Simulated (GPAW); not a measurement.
An input for GPAW 26.7.0 (TlBiS2 (R-3m)):

```python
import json
import numpy as np
from gpaw.mpi import world
from gpaw.response.g0w0 import G0W0

gw = G0W0('full.gpw',
    filename='gw',
    kpts=[0],
    bands=(18, 22),
    ecut=80.0,
    integrate_gamma='WS',
    ppa=True,
    ecut_extrapolation=True)
gw.calculate()
res = {mode: {k: v for k, v in r.items() if k != 'sigma_eskwn'}
       for mode, r in gw.all_results.items()}

if world.rank == 0:
    with open('result.json', 'w') as f:
        json.dump(res, f, default=lambda x: x.tolist())
```

```sh
mpirun -n 4 gpaw python run.py
```

The stored states that it reads are on a 4×4×4 mesh. Symmetry: R-3m, No. 166, trigonal system. The conventional cell has a = 4.104 Å, b = 4.104 Å, c = 21.872 Å, α = 90.00°, β = 90.00°, γ = 120.00°. Tl has 6 S at 3.16 Å nearest. Bi has 6 S at 2.83 Å nearest. Nearest to S lie 3 Bi at 2.83 Å and 3 Tl at 3.16 Å. Farther neighbours and most contacts between anions are not listed.

Q: Estimate wall time and host memory on 4 MPI ranks of AMD EPYC 7R43, shared host.

It took 7.4 min; on shared hardware allow 3.7 min to 15 min. Peak host memory was 2.7 GiB.

The screening grows as filled bands × empty bands × pairs of k points, times the square of the screening basis for the matrix.

[Paths, hosts, dates, memory and timing lines, banners, echoed tables and standing remarks are left out of the program output.]

[Logs are printed without paths, hosts, clocks, repeated set-up lines and the standing remarks that a program may print on its own settings, such as how far it seeks lower states.]

[Runs of the session that timed out or met a known fault of the program may be left out.]

[Hosts, paths, dates, database ids (printed as entryN), source tags and the programs' standing remarks are cut or masked in the printed files.]
